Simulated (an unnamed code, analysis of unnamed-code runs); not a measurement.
# RbIO3 (R3m), nudged elastic band: V_O hop (3.2 Å) (q = +2)

Aim: the barrier of one jump in RbIO3 (R3m) at charge +2: V_O hop (3.2 Å). The model is a cell of 40 host atoms with 1 O taken out; O is the atom that moves.

Program: the unnamed code. Level of theory: plane-wave PAW DFT, PBEsol; nudged elastic band between two relaxed defect structures at fixed charge in a uniform background. Results are calculated unless marked as measured.

## 1. The starting structure

The cell holds 39 atoms: 8 Rb, 8 I and 23 O. Its edges and angles: a = 8.964 Å, b = 8.964 Å, c = 8.964 Å, α = 89.5°, β = 89.5°, γ = 89.5°. It derives from RbIO3 (space group R3m). Nearest the centre at fractional (0.519, 0.410, 0.658): O38 at 1.60 Å, I36 at 1.63 Å, O20 at 2.53 Å, Rb26 at 2.68 Å, Rb6 at 2.86 Å, O39 at 2.95 Å, I31 at 3.19 Å, O33 at 3.36 Å. The cell carries charge +2.

The cell's shortest repeat is 9.0 Å.

## 2. Relaxation of the start point, charge +2

A barrier is counted from a minimum, so both ends are relaxed first. Small random displacements break the symmetry of the ideal sites, so that the defect can distort if it gains by it. The charge of +2 is set by the electron count, and a uniform background keeps the cell neutral.

Input file qp2.start/input.yaml:

```yaml
crystal:
  lattice:
    - [6.3097454, 3.64293324, 5.22176751]
    - [-6.3097454, 3.64293324, 5.22176751]
    - [0.0, -7.28586638, 5.22176758]
  atoms:
    - { symbol: Rb, position: [0.2571769, 0.2571769, 0.2571769] }
    - { symbol: I, position: [0.00137521, 0.00137521, 0.00137521] }
    - { symbol: O, position: [0.01960958, 0.29807874, 0.01960958] }
    - { symbol: O, position: [0.01960958, 0.01960958, 0.29807874] }
    - { symbol: O, position: [0.29807874, 0.01960958, 0.01960958] }
    - { symbol: Rb, position: [0.2571769, 0.2571769, 0.7571769] }
    - { symbol: I, position: [0.00137521, 0.00137521, 0.50137521] }
    - { symbol: O, position: [0.01960958, 0.29807874, 0.51960958] }
    - { symbol: O, position: [0.01960958, 0.01960958, 0.79807874] }
    - { symbol: O, position: [0.29807874, 0.01960958, 0.51960958] }
    - { symbol: Rb, position: [0.2571769, 0.7571769, 0.2571769] }
    - { symbol: I, position: [0.00137521, 0.50137521, 0.00137521] }
    - { symbol: O, position: [0.01960958, 0.79807874, 0.01960958] }
    - { symbol: O, position: [0.01960958, 0.51960958, 0.29807874] }
    - { symbol: O, position: [0.29807874, 0.51960958, 0.01960958] }
    - { symbol: Rb, position: [0.2571769, 0.7571769, 0.7571769] }
    - { symbol: I, position: [0.00137521, 0.50137521, 0.50137521] }
    - { symbol: O, position: [0.01960958, 0.79807874, 0.51960958] }
    - { symbol: O, position: [0.01960958, 0.51960958, 0.79807874] }
    - { symbol: O, position: [0.29807874, 0.51960958, 0.51960958] }
    - { symbol: Rb, position: [0.7571769, 0.2571769, 0.2571769] }
    - { symbol: I, position: [0.50137521, 0.00137521, 0.00137521] }
    - { symbol: O, position: [0.51960958, 0.29807874, 0.01960958] }
    - { symbol: O, position: [0.51960958, 0.01960958, 0.29807874] }
    - { symbol: O, position: [0.79807874, 0.01960958, 0.01960958] }
    - { symbol: Rb, position: [0.7571769, 0.2571769, 0.7571769] }
    - { symbol: I, position: [0.50137521, 0.00137521, 0.50137521] }
    - { symbol: O, position: [0.51960958, 0.01960958, 0.79807874] }
    - { symbol: O, position: [0.79807874, 0.01960958, 0.51960958] }
    - { symbol: Rb, position: [0.7571769, 0.7571769, 0.2571769] }
    - { symbol: I, position: [0.50137521, 0.50137521, 0.00137521] }
    - { symbol: O, position: [0.51960958, 0.79807874, 0.01960958] }
    - { symbol: O, position: [0.51960958, 0.51960958, 0.29807874] }
    - { symbol: O, position: [0.79807874, 0.51960958, 0.01960958] }
    - { symbol: Rb, position: [0.7571769, 0.7571769, 0.7571769] }
    - { symbol: I, position: [0.50137521, 0.50137521, 0.50137521] }
    - { symbol: O, position: [0.51960958, 0.79807874, 0.51960958] }
    - { symbol: O, position: [0.51960958, 0.51960958, 0.79807874] }
    - { symbol: O, position: [0.79807874, 0.51960958, 0.51960958] }
total_charge: 2
basis:
  ecutwfc: 420
  xc_grid: 2
hamiltonian:
  xc: pbesol
kpoints:
  mp_grid: { grid: [1, 1, 1], shift: [0.25, 0.25, 0.25] }
scf:
  occupations: { method: fixed }
  max_iter: 80
output:
  forces: true
relax:
  f_tol: 0.02
  max_steps: 70
  random_displacement: { amplitude: 0.03, seed: 4736 }
```

On the command line:

```sh
dft run input.yaml --threads 4 --pin off --max-ram 7536MiB --backend cpu --events-out ev --progress --plain --runs-dir out
```

Numbers of over 12 decimals in the logs are rounded to 6 here.

The log of the run:

```text
[... repeated set-up lines and file paths are left out, and long positions are rounded to six places ...]
The last accepted step is kept in <dir> (removed where the run ends without a failure and the disk answers)
Engine: dft, aarch64-unknown-linux-gnu
Pseudopotentials: kind: paw
Pseudopotential: Rb, paw, valence charge 9, recommended cutoff 420 eV (normal), Rb.paw
Pseudopotential: I, paw, valence charge 17, recommended cutoff 420 eV (normal), I.paw
Pseudopotential: O, paw, valence charge 6, recommended cutoff 420 eV (normal), O.paw
Functional definition: PBEsol
  exchange = pbesol_x
  correlation = pbesol_c
Crystal: 39 atoms, lattice volume = 720.165 Å³
Basis set: ecut = 420 eV, 14075 PW (Γ), exchange–correlation on 120×120×120 points (8 copies of the dense FFT grid, shifted against one another)
Bands: 211, of which v1, the nominal top of the filled ones, is band 172 counted from 1 (171 counted from 0)
Symmetry: 1 space group operations
k-points: 1
Non-local potential: Rb, projectors of the file, l = 0: 3, l = 1: 2, l = 2: 2
Non-local potential: I, projectors of the file, l = 0: 2, l = 1: 2, l = 2: 2, l = 3: 2
Non-local potential: O, projectors of the file, l = 0: 2, l = 1: 2, l = 2: 1
PAW form: soft (Blöchl's): semilocal exchange-correlation on the pseudo side does not see the compensation charge
PAW frozen core: Rb, regenerated for the run's functional, and the local potential with it (the file was generated under x = pbe(κ = 0.804, μ = 0.219515), c = pbe(β = 0.066725))
PAW frozen core: I, regenerated for the run's functional, and the local potential with it (the file was generated under x = pbe(κ = 0.804, μ = 0.219515), c = pbe(β = 0.066725))
PAW frozen core: O, regenerated for the run's functional, and the local potential with it (the file was generated under x = pbe(κ = 0.804, μ = 0.219515), c = pbe(β = 0.066725))
PAW one-centre angular grid: Rb, 110 points (default); XC on 64 Gauss nodes
PAW one-centre angular grid: I, 590 points (default); XC on 64 Gauss nodes
PAW one-centre angular grid: O, 110 points (default); XC on 64 Gauss nodes
Initial density: superposition of atomic densities (neutral atoms scaled as one to the charged cell's electrons: chi_scale 0, normalization atom), corrected by the library's trained network
Initial wavefunctions: pseudopotential atomic-orbital guess
Functional: x = pbesol(κ = 0.804, μ = 0.123457), c = pbesol(β = 0.046)
SCF iter   1: F=—  HF=-98086.208038 eV  |F-HF|=—  |Δ(HF+E_count)|=         —  Δρ=2.05e-2  dr2=7.15e0  ethr=1.77e-3  ⟨swp⟩=5.0  Hψ=806  notcnv=0  defer=33
preconditioner: auto → Resta (q_TF=auto, 2.412 Å⁻¹)  ε∞=3.7  [insulator: Δε(μ)=1.619 eV  Ē_g=13.186 eV  n_scr=172 (ndim 8)  ℏωp=21.8 eV  f_vac=0.054  ε∞_Penn≈3.7]
SCF iter   2: F=—  HF=-98084.438801 eV  |F-HF|=—  |Δ(HF+E_count)|=    1.77e0  Δρ=1.07e-2  dr2=1.16e0  ethr=1.77e-3  ⟨swp⟩=3.0  Hψ=363  notcnv=0  defer=36
SCF iter   3: F=—  HF=-98084.235582 eV  |F-HF|=—  |Δ(HF+E_count)|=   2.03e-1  Δρ=6.65e-3  dr2=6.29e-1  ethr=3.38e-4  ⟨swp⟩=3.0  Hψ=359  notcnv=0  defer=37
SCF iter   4: F=—  HF=-98084.263543 eV  |F-HF|=—  |Δ(HF+E_count)|=   2.80e-2  Δρ=6.37e-3  dr2=8.18e-1  ethr=1.83e-4  ⟨swp⟩=3.0  Hψ=284  notcnv=0  defer=37
SCF iter   5: F=—  HF=-98084.183345 eV  |F-HF|=—  |Δ(HF+E_count)|=   8.02e-2  Δρ=2.19e-3  dr2=4.04e-2  ethr=1.83e-4  ⟨swp⟩=2.0  Hψ=232  notcnv=0  defer=37
SCF iter   6: F=—  HF=-98084.181323 eV  |F-HF|=—  |Δ(HF+E_count)|=   2.02e-3  Δρ=1.10e-3  dr2=2.28e-2  ethr=1.17e-5  ⟨swp⟩=3.0  Hψ=283  notcnv=0  defer=37
SCF iter   7: F=—  HF=-98084.180347 eV  |F-HF|=—  |Δ(HF+E_count)|=   9.76e-4  Δρ=5.63e-4  dr2=6.33e-3  ethr=6.64e-6  ⟨swp⟩=2.0  Hψ=181  notcnv=0  defer=37
SCF iter   8: F=—  HF=-98084.179329 eV  |F-HF|=—  |Δ(HF+E_count)|=   1.02e-3  Δρ=5.12e-4  dr2=5.05e-3  ethr=1.84e-6  ⟨swp⟩=2.0  Hψ=314  notcnv=0  defer=37
SCF iter   9: F=—  HF=-98084.179246 eV  |F-HF|=—  |Δ(HF+E_count)|=   8.32e-5  Δρ=1.33e-4  dr2=2.20e-4  ethr=1.47e-6  ⟨swp⟩=1.0  Hψ=179  notcnv=0  defer=37
SCF iter  10: F=—  HF=-98084.179345 eV  |F-HF|=—  |Δ(HF+E_count)|=   9.94e-5  Δρ=2.65e-4  dr2=1.26e-3  ethr=6.40e-8  ⟨swp⟩=2.0  Hψ=303  notcnv=0  defer=37
SCF iter  11: F=—  HF=-98084.179306 eV  |F-HF|=—  |Δ(HF+E_count)|=   3.95e-5  Δρ=7.96e-5  dr2=1.05e-4  ethr=6.40e-8  ⟨swp⟩=2.0  Hψ=248  notcnv=0  defer=37
SCF iter  12: F=—  HF=-98084.179308 eV  |F-HF|=—  |Δ(HF+E_count)|=   1.92e-6  Δρ=4.87e-5  dr2=4.26e-5  ethr=3.06e-8  ⟨swp⟩=2.0  Hψ=224  notcnv=0  defer=37
SCF iter  13: F=-98084.179304 eV  HF=-98084.179307 eV  |F-HF|=3.16e-6  |Δ(HF+E_count)|=   5.54e-7  Δρ=1.76e-5  dr2=4.51e-6  ethr=2.91e-9  ⟨swp⟩=3.0  Hψ=684  notcnv=0
SCF 1 converged in 13 iterations: F = -98084.179304 eV  dr2 = 4.51e-6
  greatest PAW one-centre occupation: 1.000 electrons in one spin orbital (limit 2), on the I atom at site 21 (counted from 0), in its partial waves of l = 2
relax step   1: F+E_penalty+E_count = -98084.17930394 eV  Δ(F+E_penalty+E_count) = +0.000e0 eV  max|allowed force component| = 2.192e0 eV/Å  Δτ_max = 0.0000 Å  (13 SCF iters, dr2 threshold 1.00e-5 eV, accepted)
[... the SCF cycles and remarks between the steps are left out from here to the last step ...]
relax step   2: F+E_penalty+E_count = -98085.05716289 eV  Δ(F+E_penalty+E_count) = -8.779e-1 eV  max|allowed force component| = 1.128e0 eV/Å  Δτ_max = 0.1933 Å  (9 SCF iters, dr2 threshold 1.00e-4 eV, accepted)
relax step   3: F+E_penalty+E_count = -98085.45317655 eV  Δ(F+E_penalty+E_count) = -3.960e-1 eV  max|allowed force component| = 1.661e0 eV/Å  Δτ_max = 0.1949 Å  (8 SCF iters, dr2 threshold 7.95e-5 eV, accepted)
relax step   4: F+E_penalty+E_count = -98085.59322313 eV  Δ(F+E_penalty+E_count) = -1.400e-1 eV  max|allowed force component| = 6.666e-1 eV/Å  Δτ_max = 0.0573 Å  (7 SCF iters, dr2 threshold 1.00e-4 eV, accepted)
relax step   5: F+E_penalty+E_count = -98085.63788988 eV  Δ(F+E_penalty+E_count) = -4.467e-2 eV  max|allowed force component| = 5.261e-1 eV/Å  Δτ_max = 0.0768 Å  (6 SCF iters, dr2 threshold 7.15e-5 eV, accepted)
relax step   6: F+E_penalty+E_count = -98085.65883430 eV  Δ(F+E_penalty+E_count) = -2.094e-2 eV  max|allowed force component| = 2.091e-1 eV/Å  Δτ_max = 0.0315 Å  (6 SCF iters, dr2 threshold 4.46e-5 eV, accepted)
relax step   7: F+E_penalty+E_count = -98085.66542654 eV  Δ(F+E_penalty+E_count) = -6.592e-3 eV  max|allowed force component| = 7.144e-2 eV/Å  Δτ_max = 0.0146 Å  (6 SCF iters, dr2 threshold 6.91e-6 eV, accepted)
relax step   8: F+E_penalty+E_count = -98085.66862003 eV  Δ(F+E_penalty+E_count) = -3.193e-3 eV  max|allowed force component| = 6.316e-2 eV/Å  Δτ_max = 0.0520 Å  (8 SCF iters, dr2 threshold 5.96e-7 eV, accepted)
relax step   9: F+E_penalty+E_count = -98085.67766468 eV  Δ(F+E_penalty+E_count) = -9.045e-3 eV  max|allowed force component| = 8.733e-2 eV/Å  Δτ_max = 0.1366 Å  (10 SCF iters, dr2 threshold 4.66e-7 eV, accepted)
relax step  10: F+E_penalty+E_count = -98085.67874262 eV  Δ(F+E_penalty+E_count) = -1.078e-3 eV  max|allowed force component| = 5.140e-2 eV/Å  Δτ_max = 0.0866 Å  (7 SCF iters, dr2 threshold 5.96e-6 eV, accepted)
relax step  11: F+E_penalty+E_count = -98085.68002708 eV  Δ(F+E_penalty+E_count) = -1.284e-3 eV  max|allowed force component| = 1.281e-2 eV/Å  Δτ_max = 0.0301 Å  (8 SCF iters, dr2 threshold 9.15e-7 eV, accepted)
iter 1 solved again at ethr=2.21e-11 eV; its pass at ethr=3.10e-3 eV (dr2=7.61e-8 eV) is discarded
SCF iter   1: F=—  HF=-98085.680338 eV  |F-HF|=—  |Δ(HF+E_count)|=         —  Δρ=3.71e-6  dr2=7.67e-8  ethr=2.21e-11  ⟨swp⟩=1.0  Hψ=468  notcnv=0  defer=37
SCF iter   2: F=—  HF=-98085.680027 eV  |F-HF|=—  |Δ(HF+E_count)|=   3.11e-4  Δρ=2.31e-6  dr2=3.72e-8  ethr=2.21e-11  ⟨swp⟩=4.0  Hψ=683  notcnv=0
SCF iter   3: F=-98085.680027 eV  HF=-98085.680027 eV  |F-HF|=1.55e-8  |Δ(HF+E_count)|=   1.91e-8  Δρ=1.40e-6  dr2=1.59e-8  ethr=1.08e-11  ⟨swp⟩=2.0  Hψ=640  notcnv=0
SCF 12 converged in 3 iterations: F = -98085.680027 eV  dr2 = 1.59e-8
relax step  12: F+E_penalty+E_count = -98085.68002711 eV  Δ(F+E_penalty+E_count) = -2.269e-8 eV  max|allowed force component| = 1.281e-2 eV/Å  Δτ_max = 0.0000 Å  (3 SCF iters, accepted)
SCF converged after 3 iterations
Free energy (F): -98085.680027 eV
Harris-Foulkes:  -98085.680027 eV  (|F-HF|=1.55e-8)
Internal energy: -98085.680027 eV  (E = F + TS)
E sigma→0 (E₀):  -98085.680027 eV
Fermi energy:    5.182514 eV
--- Per-component energies (eV) ---
  E_band       = -4006.315075
  E_kinetic    = 7060.448243
  E_local      = -31393.076682  (includes V_loc(G=0)·N_el)
  E_nonlocal   = 1785.778423
  E_hartree    = 13608.086934
  E_xc         = -3714.354605
  E_vxc        = -4250.774895  (∫ρ·V_xc dr)
  E_paw        = -61928.385701  (= ΣΔE_a)
  E_vpaw       = -4424.919463  (= ΣTr[D̂ρ^β])
  E_aug_tail   = 0.056282  (compensation charges beyond the density's cutoff)
  E_ewald      = -23509.331045
  E_core_change = 5.098124  (= ΣΔE_core)
  E_smearing   = -0.000000  (= −TS)
  E_closure    = 0.000000  (closes the sum)
  E_deformation_potential = 27.170601  (in the stress; not in F)
  Σ components = -98085.680027   (vs F -98085.680027, Δ=0.00e0)
--- Forces (eV/Å), atoms counted from 1 ---
  atom   1  Rb     0.00321441    -0.00165815    -0.00094766
  atom   2  I      0.00029676    -0.00069844     0.00339550
  atom   3  O     -0.00405364     0.00210268     0.00459839
  atom   4  O     -0.00057403    -0.00045607     0.00005592
  atom   5  O      0.00027575     0.00098384     0.00007089
  atom   6  Rb     0.00528394     0.00267568     0.00040209
  atom   7  I      0.00283572     0.00311202     0.00019292
  atom   8  O      0.00261191    -0.00237204    -0.00317214
  atom   9  O     -0.00079848     0.00040077     0.00000890
  atom  10  O     -0.01245522     0.00719142     0.01011167
  atom  11  Rb    -0.00163282     0.00093670     0.00300287
  atom  12  I     -0.00044568     0.00002310    -0.00404143
  atom  13  O      0.00331823    -0.00186153    -0.00106623
  atom  14  O     -0.00065000     0.00064362     0.00043780
  atom  15  O     -0.00094771     0.00032128    -0.00007367
  atom  16  Rb     0.00337429    -0.00024713     0.00001543
  atom  17  I     -0.00244624     0.00187607     0.00461601
  atom  18  O      0.00283373    -0.00135771    -0.00335630
  atom  19  O     -0.00085560     0.00007586     0.00139876
  atom  20  O      0.00006449     0.00141430     0.00328800
  atom  21  Rb     0.00028914    -0.00636710     0.00060816
  atom  22  I     -0.00118659    -0.00451381    -0.00008249
  atom  23  O      0.00321827    -0.00087384    -0.00359669
  atom  24  O     -0.01243998     0.00597220     0.01031764
  atom  25  O     -0.00083144     0.00074076    -0.00021630
  atom  26  Rb     0.00089174    -0.00024283    -0.00684931
  atom  27  I      0.01114775    -0.00630531    -0.01281056
  atom  28  O      0.00194430     0.00596695    -0.00547841
  atom  29  O     -0.00438720    -0.00475136    -0.00551685
  atom  30  Rb     0.00259250    -0.00366941    -0.00085172
  atom  31  I     -0.00322839     0.00052290     0.00515699
  atom  32  O      0.00296282    -0.00176921    -0.00370797
  atom  33  O     -0.00128631     0.00110368     0.00447610
  atom  34  O     -0.00066841     0.00097264     0.00163966
  atom  35  Rb    -0.00463662     0.00316571    -0.00237209
  atom  36  I     -0.00227576    -0.00018425     0.00956952
  atom  37  O      0.01114237    -0.00512591     0.00068192
  atom  38  O      0.00067969     0.00446514    -0.00492355
  atom  39  O     -0.00325305    -0.00222384    -0.00492399
  max |Σ_I F_I| component: 7.53e-5 eV/Å
--- Relaxed structure (12 steps of the walk, 12 accepted, 0 SCFs on fresh bases) ---
  F+E_penalty+E_count = -98085.68002711 eV   max|allowed force component| = 1.281e-2 eV/Å
  atoms:
    - { symbol: Rb, position: [0.244948, 0.257397, 0.245228] }
    - { symbol: I, position: [-0.001187, 0.003952, -0.001012] }
    - { symbol: O, position: [0.018470, 0.298039, 0.018653] }
    - { symbol: O, position: [0.011040, 0.019345, 0.299103] }
    - { symbol: O, position: [0.298883, 0.019388, 0.011305] }
    - { symbol: Rb, position: [0.244946, 0.260344, 0.766533] }
    - { symbol: I, position: [-0.010237, 0.002517, 0.501911] }
    - { symbol: O, position: [0.025905, 0.300481, 0.518858] }
    - { symbol: O, position: [0.016776, 0.022601, 0.795636] }
    - { symbol: O, position: [0.308786, -0.005575, 0.526482] }
    - { symbol: Rb, position: [0.244220, 0.760174, 0.244416] }
    - { symbol: I, position: [-0.000228, 0.501681, -2.3181179068215707e-5] }
    - { symbol: O, position: [0.015521, 0.799952, 0.015710] }
    - { symbol: O, position: [0.011851, 0.521460, 0.298800] }
    - { symbol: O, position: [0.298594, 0.521460, 0.012135] }
    - { symbol: Rb, position: [0.240387, 0.760622, 0.768690] }
    - { symbol: I, position: [-0.006709, 0.501733, 0.501558] }
    - { symbol: O, position: [0.001086, 0.799406, 0.521546] }
    - { symbol: O, position: [0.017479, 0.518582, 0.796507] }
    - { symbol: O, position: [0.310924, 0.533124, 0.528395] }
    - { symbol: Rb, position: [0.766388, 0.260327, 0.245140] }
    - { symbol: I, position: [0.501688, 0.002563, -0.010029] }
    - { symbol: O, position: [0.518664, 0.300485, 0.026336] }
    - { symbol: O, position: [0.526366, -0.005909, 0.308995] }
    - { symbol: O, position: [0.795461, 0.022608, 0.016965] }
    - { symbol: Rb, position: [0.770568, 0.260768, 0.770791] }
    - { symbol: I, position: [0.509951, -0.017453, 0.510170] }
    - { symbol: O, position: [0.520741, 0.029835, 0.785860] }
    - { symbol: O, position: [0.785640, 0.029677, 0.521004] }
    - { symbol: Rb, position: [0.768494, 0.760696, 0.240559] }
    - { symbol: I, position: [0.501349, 0.501712, -0.006428] }
    - { symbol: O, position: [0.521317, 0.799449, 0.001192] }
    - { symbol: O, position: [0.527998, 0.533323, 0.311207] }
    - { symbol: O, position: [0.796299, 0.518555, 0.017701] }
    - { symbol: Rb, position: [0.774759, 0.758063, 0.775022] }
    - { symbol: I, position: [0.511774, 0.545304, 0.512073] }
    - { symbol: O, position: [0.541508, 0.763851, 0.542221] }
    - { symbol: O, position: [0.521721, 0.504387, 0.788093] }
    - { symbol: O, position: [0.787807, 0.504544, 0.521955] }
```

Elapsed: 63 s, on 4 threads of Arm Neoverse V2, shared host; peak memory 1 GiB.

Relaxation path:

| step | energy less that of the first step (eV) | largest force component (eV/Å) |
| --- | --- | --- |
| 1 | 0.0000 | 2.1916 |
| 2 | -0.8779 | 1.1281 |
| 3 | -1.2739 | 1.6613 |
| 4 | -1.4139 | 0.6666 |
| 5 | -1.4586 | 0.5261 |
| 6 | -1.4795 | 0.2091 |
| 7 | -1.4861 | 0.0714 |
| 8 | -1.4893 | 0.0632 |
| 9 | -1.4984 | 0.0873 |
| 10 | -1.4994 | 0.0514 |
| 11 | -1.5007 | 0.0128 |
| 12 | -1.5007 | 0.0128 |

The atoms that moved most (Å, from the sites as typed, ahead of the random displacement):

| atom | dx | dy | dz | length |
| --- | --- | --- | --- | --- |
| I36 | -0.210 | 0.121 | 0.340 | 0.418 |
| O37 | 0.355 | -0.209 | 0.054 | 0.416 |
| O24 | 0.205 | -0.147 | -0.040 | 0.255 |
| O10 | 0.228 | -0.102 | -0.039 | 0.253 |
| Rb35 | 0.107 | -0.062 | 0.190 | 0.227 |
| I27 | 0.174 | -0.100 | -0.007 | 0.201 |
| O33 | -0.032 | -0.014 | 0.185 | 0.188 |
| O20 | -0.003 | 0.033 | 0.184 | 0.187 |

Final coordinates:

```xyz
39
Lattice="6.3097 3.6429 5.2218 -6.3097 3.6429 5.2218 0.0000 -7.2859 5.2218" Properties=species:S:1:pos:R:3 pbc="T T T"
Rb   -0.0786    0.0433    3.9037
I    -0.0324    0.0174    0.0092
O    -1.7640    1.0171    1.7501
O    -0.0524   -2.0685    1.7205
O     1.7635    1.0771    1.7210
Rb   -0.0972   -3.7441    6.6412
I    -0.0805   -3.6850    2.5806
O    -1.7325   -2.5913    4.4137
O    -0.0368   -5.6535    4.3602
O     1.9835   -2.7313    4.3325
Rb   -3.2555    1.8782    6.5210
I    -3.1669    1.8269    2.6183
O    -4.9496    2.8563    4.3402
O    -3.2155   -0.2342    4.3451
O    -1.4062    2.8990    4.3455
Rb   -3.2826   -1.9540    9.2410
I    -3.2081   -1.8509    5.2039
O    -5.0372   -0.8838    6.9034
O    -3.1618   -3.8504    6.9584
O    -1.4020   -0.7750    7.1666
Rb    3.1931    1.9542    6.6413
I     3.1494    1.9100    2.5807
O     1.3767    2.7922    4.4149
O     3.3585   -0.3553    4.3312
O     4.8765    2.8566    4.3604
Rb    3.2167   -1.8588    9.4103
I     3.3278   -1.9229    5.2357
O     3.0975   -3.7200    6.9786
O     4.7699   -0.8258    6.9780
Rb    0.0492    3.8181    9.2412
I    -0.0023    3.7009    5.2042
O    -1.7549    4.8028    6.9030
O    -0.0336    1.5989    7.1670
O     1.7525    4.6610    6.9583
Rb    0.1053   -0.0627   12.0510
I    -0.2116    0.1200    8.1937
O    -1.4029    0.8048    9.6476
O     0.1094   -2.0039    9.4733
O     1.7873    0.9051    9.4739
```

Neighbours of O38 at the end:

| atom | distance (Å) |
| --- | --- |
| I31 | 1.849 |
| I36 | 2.500 |
| O23 | 2.798 |
| O15 | 2.826 |
| O20 | 3.019 |
| Rb26 | 3.111 |
| O37 | 3.195 |
| O34 | 3.227 |
| Rb35 | 3.227 |
| O32 | 3.276 |

Among the atoms that came to bonding distance: O37–I36 2.00 Å (from 2.67).

Numbers from this step:

* free energy: -98085.6800 eV
* largest move from the ideal geometry of this structure, a common shift of the far atoms taken out: 0.4377 Å

The relaxation gained 1.501 eV and ended with a largest force component of 0.013 eV/Å.

(Continued in part 2 of 4.)

[Logs are printed without paths, hosts, clocks, repeated set-up lines and the standing remarks that a program may print on its own settings, such as how far it seeks lower states.]

[Hosts, paths, dates, database ids (printed as entryN), source tags and the programs' standing remarks are cut or masked in the printed files.]
